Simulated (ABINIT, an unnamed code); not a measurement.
Planning a run of ABINIT 10.8.3.22 (patched build) on BP (P6_3mc). The input:

```
acell 3*1.0 Angstrom
rprim 
  3.188315636131 0.000000000018 0.000000000000
  -1.594157818081 2.761162336164 0.000000000000
  0.000000000000 0.000000000000 5.290073530000
ntypat 2
znucl 5 15
natom 4
typat 1 1 2 2
xred 
  0.666666666667 0.333333333333 0.500407340000
  0.333333333333 0.666666666667 0.000407340000
  0.666666666667 0.333333333333 0.874592660000
  0.333333333333 0.666666666667 0.374592660000
pp_dirpath "pseudos"
pseudos "B.upf, P.upf"
ecut 34
ngkpt 6 6 4
nshiftk 1
shiftk 0 0 0
kptopt 1
chksymbreak 0
istwfk *1
occopt 1
irdwfk 1
optdriver 3
nband 51
ecuteps 4.2
inclvkb 2
awtr 1
symchi 1
indata_prefix "in"
outdata_prefix "out"
tmpdata_prefix "tmp"
```

```sh
abinit run.abi > log
```

Q: Estimate wall time and host memory on 1 MPI rank of Intel Xeon 6975P-C (Granite Rapids), shared host.

It took 87 s; on shared hardware allow 43 s to 2.9 min. Peak host memory was 0.36 GiB.

[Paths, hosts, dates, memory and timing lines, banners, echoed tables and standing remarks are left out of the program output.]

[Logs are printed without paths, hosts, clocks, repeated set-up lines and the standing remarks that a program may print on its own settings, such as how far it seeks lower states.]

[Runs of the session that timed out or met a known fault of the program may be left out.]

[Hosts, paths, dates, database ids (printed as entryN), source tags and the programs' standing remarks are cut or masked in the printed files.]

[G0W0 gaps are taken among the corrected bands and points alone; a level outside them can change the order at an edge.]

[Where the unnamed code stands beside ABINIT at settings called matched, ABINIT's density can come from a denser mesh and the files from another edition; pairs whose starting gaps differed by over 0.03 eV were left out, so agreement reads better than it is.]
